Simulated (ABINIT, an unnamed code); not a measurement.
Two runs on GaN (P6_3mc).

The database entry behind the starting cell differs from later determinations by our own check (about 0.3 % short, ideal inner coordinate), so it need not match the best structure at ambient conditions.

```
Ga N
1.0
     3.18000    0.00000    0.00000
    -1.59000    2.75396    0.00000
     0.00000    0.00000    5.16600
Ga N
2 2
Direct
  0.33333 0.66667 0.00000
  0.66667 0.33333 0.50000
  0.33333 0.66667 0.37500
  0.66667 0.33333 0.87500
```

The cell and positions come from the Crystallography Open Database and are kept as given unless a step says otherwise.

The first (ABINIT, G0W0 on LDA, norm-conserving files, 3×3×2 mesh, 73 bands, screening to 141.5 eV, Godby-Needs plasmon pole) moved the gap on the mesh from 2.01 eV to 2.49 eV.

**Question.** What gap does the second give (unnamed code, G0W0 on LDA, PAW, 3×3×2 mesh, 73 bands, screening to 141.5 eV, contour deformation)?

2.91 eV, that is +0.42 eV from the first. The starting gaps already differ by −0.08 eV, and the corrections by +0.50 eV.

In the G0W0 run levels were corrected at 1 k point alone, so a gap called «on the mesh» is the least over those, and an edge elsewhere would be missed.

The 3×3×2 mesh is coarse for this cell (its supercell is 10 Å along the shortest edge). The RPA ε∞ on it, from the LDA start, is 9.04 and 10.97; such meshes misread the long-range screening, most where the gap is narrow.

Wall times in the study that this comes from, which may hold more runs than are used here (LDA, GaN, 4 atoms), on shared hosts:

| program | run | k-mesh | cutoff | bands | empty bands | screening cutoff | frequencies | hardware | wall time |
| --- | --- | --- | --- | --- | --- | --- | --- | --- | --- |
| unnamed code | G0W0 | 3×3×2 | 420 eV | – | 55 | 141.5 eV | contour deformation | 4 threads of Arm Neoverse V2 | 1.7 s |

Each time is that of one step. Some steps read the files of earlier runs, which need not all be listed here.

[Paths, hosts, dates, memory and timing lines, banners, echoed tables and standing remarks are left out of the program output.]

[Logs are printed without paths, hosts, clocks, repeated set-up lines and the standing remarks that a program may print on its own settings, such as how far it seeks lower states.]

[Runs of the session that timed out or met a known fault of the program may be left out.]

[Hosts, paths, dates, database ids (printed as entryN), source tags and the programs' standing remarks are cut or masked in the printed files.]

[G0W0 gaps are taken among the corrected bands and points alone; a level outside them can change the order at an edge.]

[Where the unnamed code stands beside ABINIT at settings called matched, ABINIT's density can come from a denser mesh and the files from another edition; pairs whose starting gaps differed by over 0.03 eV were left out, so agreement reads better than it is.]
